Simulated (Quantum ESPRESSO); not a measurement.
# The valence band of TiS2 as photoemission sees it, part 9 of 11

Aim: the valence spectrum of TiS2 from He I to hard X-rays, and which orbitals make each feature.

Quantum ESPRESSO 7.5; DFT, PBE, plane waves, ultrasoft GBRV pseudopotentials, scalar-relativistic (the session's first sound run).

So far. Step 9 (With a Hubbard U: bands): At this level the gap is 0.65 eV on the path. Step 9 (With a Hubbard U: bands): The path shows an indirect gap of 0.65 eV (valence top at Γ, conduction bottom at L). The least direct gap is 1.03 eV.

## 10. Other settings: self-consistent run

The geometry of step 2 again, with the cutoff, the density grid and the smearing width changed.

This step: DFT, PBE, plane waves, ultrasoft GBRV pseudopotentials, scalar-relativistic; changed: ecutwfc = 30, degauss = 0.00735 (Quantum ESPRESSO 7.5).

Other settings are tried.

Input file scf.in:

```
&control
  calculation = 'scf'
  prefix = 'pes'
  outdir = './tmp'
  pseudo_dir = './pp'
  tprnfor = .true.
  tstress = .true.
/
&system
  ibrav = 0
  nat = 9
  ntyp = 2
  ecutwfc = 30.0
  ecutrho = 150.0
  occupations = 'smearing'
  nbnd = 58
  smearing = 'fd'
  degauss = 0.00735
/
&electrons
  conv_thr = 5.4e-08
  mixing_beta = 0.5
  electron_maxstep = 120
/
ATOMIC_SPECIES
Ti 47.8670 ti_pbe_v1.4.uspp.F.UPF
S 32.0600 s_pbe_v1.4.uspp.F.UPF
CELL_PARAMETERS angstrom
 3.425741693 0.000000000 0.000000000
 -1.712870846 2.966779333 0.000000000
 0.000000000 0.000000000 18.051764491
ATOMIC_POSITIONS crystal
Ti 0.333333333 0.666666667 0.163140890
Ti 0.333333333 0.666666667 0.837081630
Ti 0.333333333 0.666666667 0.499787610
S 0.000000000 0.000000000 0.422094390
S 0.000000000 0.000000000 0.085594680
S 0.000000000 0.000000000 0.759283810
S 0.666666667 0.333333333 0.240879460
S 0.666666667 0.333333333 0.914682480
S 0.666666667 0.333333333 0.577455040
K_POINTS automatic
12 12 2 0 0 0
```

Started as:

```bash
$ OMP_NUM_THREADS=1 mpirun -n 4 pw.x -nk 4 -in scf.in > scf.out
```

The log of the run:

```text
[banner, memory and clock lines left out]
Program PWSCF v.7.5 starts

          URL

     Message from routine setup:
     using ibrav=0 with symmetry is DISCOURAGED, use correct ibrav instead

     G-vector sticks info

     bravais-lattice index     =            0
     lattice parameter (alat)  =       6.4737  a.u.
     unit-cell volume          =    1238.1011 (a.u.)^3
     number of atoms/cell      =            9
     number of atomic types    =            2
     number of electrons       =        72.00
     number of Kohn-Sham states=           58
     kinetic-energy cutoff     =      30.0000  Ry
     charge density cutoff     =     150.0000  Ry
     scf convergence threshold =      5.4E-08
     mixing beta               =       0.5000
     number of iterations used =            8  plain     mixing
     Exchange-correlation=  SLA  PW   PBX  PBC
                           (   1   4   3   4   0   0   0)

     celldm(1)=   6.473714  celldm(2)=   0.000000  celldm(3)=   0.000000
     celldm(4)=   0.000000  celldm(5)=   0.000000  celldm(6)=   0.000000

     crystal axes: (cart. coord. in units of alat)
               a(1) = (   1.000000   0.000000   0.000000 )
               a(2) = (  -0.500000   0.866025   0.000000 )
               a(3) = (   0.000000   0.000000   5.269447 )

     reciprocal axes: (cart. coord. in units 2 pi/alat)
               b(1) = (  1.000000  0.577350 -0.000000 )
               b(2) = (  0.000000  1.154701  0.000000 )
               b(3) = (  0.000000 -0.000000  0.189773 )

     PseudoPot. # 1 for Ti read from file:
     ./pp/ti_pbe_v1.4.uspp.F.UPF
     Pseudo is Ultrasoft + core correction, Zval = 12.0
     Generated by new atomic code, or converted to UPF format
     Using radial grid of  851 points,  6 beta functions with:
                l(1) =   0
                l(2) =   0
                l(3) =   1
                l(4) =   1
                l(5) =   2
                l(6) =   2
     Q(r) pseudized with  6 coefficients,  rinner =    1.000   1.000   1.000
                                                       1.000   1.000

     PseudoPot. # 2 for S  read from file:
     ./pp/s_pbe_v1.4.uspp.F.UPF
     Pseudo is Ultrasoft + core correction, Zval =  6.0
     Generated by new atomic code, or converted to UPF format
     Using radial grid of  907 points,  6 beta functions with:
                l(1) =   0
                l(2) =   0
                l(3) =   1
                l(4) =   1
                l(5) =   2
                l(6) =   2
     Q(r) pseudized with  8 coefficients,  rinner =    1.300   1.300   1.300
                                                       1.300   1.300

     atomic species   valence    mass     pseudopotential
     Ti               12.00    47.86700     Ti( 1.00)
     S                 6.00    32.06000     S ( 1.00)

      6 Sym. Ops. (no inversion) found

   Cartesian axes

     site n.     atom                  positions (alat units)
         1        Ti     tau(   1) = (  -0.0000000   0.5773503   0.8596623  )
         2        Ti     tau(   2) = (  -0.0000000   0.5773503   4.4109573  )
         3        Ti     tau(   3) = (  -0.0000000   0.5773503   2.6336044  )
         4        S      tau(   4) = (   0.0000000   0.0000000   2.2242040  )
         5        S      tau(   5) = (   0.0000000   0.0000000   0.4510366  )
         6        S      tau(   6) = (   0.0000000   0.0000000   4.0010058  )
         7        S      tau(   7) = (   0.5000000   0.2886751   1.2693016  )
         8        S      tau(   8) = (   0.5000000   0.2886751   4.8198709  )
         9        S      tau(   9) = (   0.5000000   0.2886751   3.0428688  )

     number of k points=    38  Fermi-Dirac smearing, width (Ry)=  0.0073
                       cart. coord. in units 2pi/alat
        k(    1) = (   0.0000000   0.0000000   0.0000000), wk =   0.0069444
        k(    2) = (   0.0000000   0.0000000  -0.0948866), wk =   0.0069444
        k(    3) = (   0.0000000   0.0962250   0.0000000), wk =   0.0416667
        k(    4) = (   0.0000000   0.0962250  -0.0948866), wk =   0.0416667
        k(    5) = (   0.0000000   0.1924501   0.0000000), wk =   0.0416667
        k(    6) = (   0.0000000   0.1924501  -0.0948866), wk =   0.0416667
        k(    7) = (   0.0000000   0.2886751   0.0000000), wk =   0.0416667
        k(    8) = (   0.0000000   0.2886751  -0.0948866), wk =   0.0416667
        k(    9) = (   0.0000000   0.3849002   0.0000000), wk =   0.0416667
        k(   10) = (   0.0000000   0.3849002  -0.0948866), wk =   0.0416667
        k(   11) = (   0.0000000   0.4811252   0.0000000), wk =   0.0416667
        k(   12) = (   0.0000000   0.4811252  -0.0948866), wk =   0.0416667
        k(   13) = (   0.0000000  -0.5773503   0.0000000), wk =   0.0208333
        k(   14) = (   0.0000000  -0.5773503  -0.0948866), wk =   0.0208333
        k(   15) = (   0.0833333   0.1443376   0.0000000), wk =   0.0416667
        k(   16) = (   0.0833333   0.1443376  -0.0948866), wk =   0.0416667
[...]
k(   31) = (   0.1666667   0.5773503   0.0000000), wk =   0.0416667
        k(   32) = (   0.1666667   0.5773503  -0.0948866), wk =   0.0416667
        k(   33) = (   0.2500000   0.4330127   0.0000000), wk =   0.0416667
        k(   34) = (   0.2500000   0.4330127  -0.0948866), wk =   0.0416667
        k(   35) = (   0.2500000   0.5292377   0.0000000), wk =   0.0833333
        k(   36) = (   0.2500000   0.5292377  -0.0948866), wk =   0.0833333
        k(   37) = (   0.3333333   0.5773503   0.0000000), wk =   0.0138889
        k(   38) = (   0.3333333   0.5773503  -0.0948866), wk =   0.0138889

     Dense  grid:    38521 G-vectors     FFT dimensions: (  25,  25, 135)

     Smooth grid:    27503 G-vectors     FFT dimensions: (  24,  24, 120)

     Check: negative core charge=   -0.000009

     Initial potential from superposition of free atoms

     starting charge      68.9996, renormalised to      72.0000

     negative rho (up, down):  1.152E-03 0.000E+00
     Starting wfcs are   54 randomized atomic wfcs +    4 random wfcs

     per-process dynamical memory:    70.7 Mb

     Self-consistent Calculation

     iteration #  1     ecut=    30.00 Ry     beta= 0.50
     Davidson diagonalization with overlap
     ethr =  1.00E-02,  avg # of iterations =  5.4

     Threshold (ethr) on eigenvalues was too large:
     Diagonalizing with lowered threshold

     Davidson diagonalization with overlap
     ethr =  7.62E-04,  avg # of iterations =  1.6

     negative rho (up, down):  1.263E-03 0.000E+00

     total energy              =    -503.03294596 Ry
[...]
estimated scf accuracy    <       0.00000021 Ry

     iteration # 15     ecut=    30.00 Ry     beta= 0.50
     Davidson diagonalization with overlap
     ethr =  2.20E-10,  avg # of iterations =  1.3

     total energy              =    -503.19910904 Ry
     estimated scf accuracy    <       0.00000006 Ry

     iteration # 16     ecut=    30.00 Ry     beta= 0.50
     Davidson diagonalization with overlap
     ethr =  8.38E-11,  avg # of iterations =  1.1

     End of self-consistent calculation

          k = 0.0000 0.0000 0.0000 (  3491 PWs)   bands (ev):

   -50.7121 -50.7115 -50.7109 -26.9421 -26.9415 -26.9412 -26.8948 -26.8948
   -26.8945 -26.8945 -26.8941 -26.8941  -6.6780  -6.5541  -6.5351  -5.4122
    -5.3706  -5.1706   1.9191   2.5415   2.6194   4.1193   4.1193   4.1346
     4.1346   4.1366   4.1366   5.2657   5.3522   6.5737   6.9003   6.9003
     6.9182   6.9182   6.9702   6.9702   7.4112   7.4112   7.4133   7.4133
     7.4194   7.4194   7.9336   8.3280   8.3567  10.5419  10.5419  10.6471
    10.6471  10.6634  10.6634  13.1222  13.2579  13.2898  13.5098  14.5894
    14.6378  16.5351

          k = 0.0000 0.0000-0.0949 (  3432 PWs)   bands (ev):

   -50.7119 -50.7113 -50.7106 -26.9421 -26.9415 -26.9412 -26.8948 -26.8948
   -26.8945 -26.8945 -26.8941 -26.8941  -6.6535  -6.6197  -6.4912  -5.4749
    -5.2546  -5.2263   2.0669   2.1543   2.9099   4.1212   4.1212   4.1294
     4.1294   4.1406   4.1406   4.8485   6.0710   6.1728   6.8882   6.8882
     6.9478   6.9478   6.9527   6.9527   7.4112   7.4112   7.4172   7.4172
     7.4177   7.4177   8.1153   8.1384   8.4145  10.5680  10.5680  10.5924
    10.5924  10.6937  10.6937  13.1243  13.1766  13.3529  13.8158  13.9041
    15.1227  16.2651

          k = 0.0000 0.0962 0.0000 (  3453 PWs)   bands (ev):

   -50.7112 -50.7106 -50.7100 -26.9405 -26.9398 -26.9396 -26.9031 -26.9029
   -26.9025 -26.8967 -26.8964 -26.8960  -6.5976  -6.4749  -6.4561  -5.3853
[...]
14.9591  16.1495

          k = 0.0000 0.0962-0.0949 (  3458 PWs)   bands (ev):

[...]
15.4121  16.1029

          k = 0.0000 0.1925 0.0000 (  3454 PWs)   bands (ev):

[...]
15.3918  15.9197

          k = 0.0000 0.1925-0.0949 (  3448 PWs)   bands (ev):

[...]
15.3488  16.0215

          k = 0.0000 0.2887 0.0000 (  3444 PWs)   bands (ev):

[...]
15.1678  15.6159

          k = 0.0000 0.2887-0.0949 (  3464 PWs)   bands (ev):

[...]
15.1514  15.5434

          k = 0.0000 0.3849 0.0000 (  3430 PWs)   bands (ev):

[...]
14.9195  15.2881

          k = 0.0000 0.3849-0.0949 (  3440 PWs)   bands (ev):

[...]
15.0442  15.3170

          k = 0.0000 0.4811 0.0000 (  3430 PWs)   bands (ev):

[...]
14.2616  14.9583

          k = 0.0000 0.4811-0.0949 (  3430 PWs)   bands (ev):

[...]
14.4216  14.8617

          k = 0.0000-0.5774 0.0000 (  3432 PWs)   bands (ev):

[...]
14.0505  14.9230

          k = 0.0000-0.5774-0.0949 (  3428 PWs)   bands (ev):

[...]
14.0866  14.5828

          k = 0.0833 0.1443 0.0000 (  3461 PWs)   bands (ev):

[...]
k = 0.0833 0.1443-0.0949 (  3454 PWs)   bands (ev):

[...]
k = 0.0833 0.2406 0.0000 (  3461 PWs)   bands (ev):

[...]
k = 0.0833 0.2406-0.0949 (  3456 PWs)   bands (ev):

[...]
k = 0.0833 0.3368 0.0000 (  3429 PWs)   bands (ev):

[...]
k = 0.0833 0.3368-0.0949 (  3438 PWs)   bands (ev):

[...]
k = 0.0833 0.4330 0.0000 (  3415 PWs)   bands (ev):

[...]
k = 0.0833 0.4330-0.0949 (  3424 PWs)   bands (ev):

[...]
k = 0.0833 0.5292 0.0000 (  3433 PWs)   bands (ev):

[...]
k = 0.0833 0.5292-0.0949 (  3426 PWs)   bands (ev):

[...]
k = 0.1667 0.2887 0.0000 (  3457 PWs)   bands (ev):

[...]
k = 0.1667 0.2887-0.0949 (  3438 PWs)   bands (ev):

[...]
k = 0.1667 0.3849 0.0000 (  3422 PWs)   bands (ev):

[...]
k = 0.1667 0.3849-0.0949 (  3428 PWs)   bands (ev):

[...]
k = 0.1667 0.4811 0.0000 (  3421 PWs)   bands (ev):

[...]
k = 0.1667 0.4811-0.0949 (  3436 PWs)   bands (ev):

[...]
k = 0.1667 0.5774 0.0000 (  3418 PWs)   bands (ev):

[...]
14.9996  15.6274

          k = 0.1667 0.5774-0.0949 (  3436 PWs)   bands (ev):

[...]
15.1601  15.5079

          k = 0.2500 0.4330 0.0000 (  3424 PWs)   bands (ev):

[...]
15.9219  15.9559

          k = 0.2500 0.4330-0.0949 (  3424 PWs)   bands (ev):

[...]
15.3258  16.0286

          k = 0.2500 0.5292 0.0000 (  3418 PWs)   bands (ev):

[...]
15.5140  15.5517

          k = 0.2500 0.5292-0.0949 (  3414 PWs)   bands (ev):

[...]
15.4805  15.9534

          k = 0.3333 0.5774 0.0000 (  3402 PWs)   bands (ev):

[...]
10.3186  10.3550  10.3556  13.7786  14.7034  14.7556  15.0496  15.0509
    15.0610  15.0632

          k = 0.3333 0.5774-0.0949 (  3420 PWs)   bands (ev):

   -50.6990 -50.6984 -50.6978 -26.9804 -26.9804 -26.9803 -26.9801 -26.9799
   -26.9798 -26.9146 -26.9139 -26.9136  -4.9153  -4.9135  -4.8923  -4.8916
    -4.8891  -4.8863   2.6915   2.6917   2.8123   2.8123   2.8330   2.8347
     2.8465   2.8847   3.0545   4.1616   4.4363   4.4704   4.5004   4.5006
     4.5322   4.5324   4.7161   4.7161   8.0509   8.0541   8.0634   8.4804
     8.4805   8.6207   8.6210   8.6333   8.6333  10.0928  10.0933  10.1221
    10.1223  10.4574  10.4575  14.0024  14.0657  14.7325  14.7330  15.4731
    15.8066  15.8280

     the Fermi energy is     6.9002 ev

!    total energy              =    -503.19910904 Ry
     estimated scf accuracy    <       0.00000001 Ry
     smearing contrib. (-TS)   =      -0.00286844 Ry
     internal energy E=F+TS    =    -503.19624060 Ry

     The total energy is F=E-TS. E is the sum of the following terms:
     one-electron contribution =    -274.87346525 Ry
     hartree contribution      =     159.30468692 Ry
     xc contribution           =    -104.70509572 Ry
     ewald contribution        =    -282.92236656 Ry

     convergence has been achieved in  16 iterations

     Forces acting on atoms (cartesian axes, Ry/au):

     atom    1 type  1   force =     0.00000000   -0.00000000    0.00080341
     atom    2 type  1   force =     0.00000000    0.00000000   -0.00087989
     atom    3 type  1   force =     0.00000000   -0.00000000   -0.00015251
     atom    4 type  2   force =     0.00000000    0.00000000   -0.00522255
     atom    5 type  2   force =     0.00000000    0.00000000   -0.00486041
     atom    6 type  2   force =     0.00000000    0.00000000   -0.00468968
     atom    7 type  2   force =     0.00000000    0.00000000    0.00511333
     atom    8 type  2   force =     0.00000000    0.00000000    0.00442745
     atom    9 type  2   force =     0.00000000    0.00000000    0.00546086

     Total force =     0.012244     Total SCF correction =     0.000426

     Computing stress (Cartesian axis) and pressure

          total   stress  (Ry/bohr**3)                   (kbar)     P=        4.65
  -0.00000466   0.00000000   0.00000000           -0.69        0.00        0.00
   0.00000000  -0.00000466   0.00000000            0.00       -0.69        0.00
   0.00000000   0.00000000   0.00010408            0.00        0.00       15.31

     XML data file, charge density, pseudopotentials, collected wavefunctions

                                        0.00s GPU  (     787 calls)
```

The job ended after 84 s (4 MPI ranks of Arm Neoverse V1, shared host).

Residual by cycle:

cycle, log10 residual and a bar from the least value:
```
        1        0.9 ##############################
        2       -0.2 ##########################
        4       -0.4 #########################
        5        0.3 ############################
        6       -1.3 #####################
        8       -2.0 ###################
        9       -2.8 ################
       11       -4.3 ##########
       12       -4.3 ##########
       13       -5.7 #####
       15       -6.1 ###
       16       -6.9
```

The run finished with changed settings (ecutwfc = 30 and degauss = 0.00735); it serves as a test.

(Continued in part 10 of 11.)

[Logs are printed without paths, hosts, clocks, repeated set-up lines and the standing remarks that a program may print on its own settings, such as how far it seeks lower states.]

[Hosts, paths, dates, database ids (printed as entryN), source tags and the programs' standing remarks are cut or masked in the printed files.]

[Maps of the electrostatic potential energy from the unnamed code leave out the sawtooth potential of an applied field or a dipole correction, so their vacuum need not be flat; work functions include it.]

[Peak lists hold at most the 14 tallest peaks of each spectrum; further lines can be left out.]
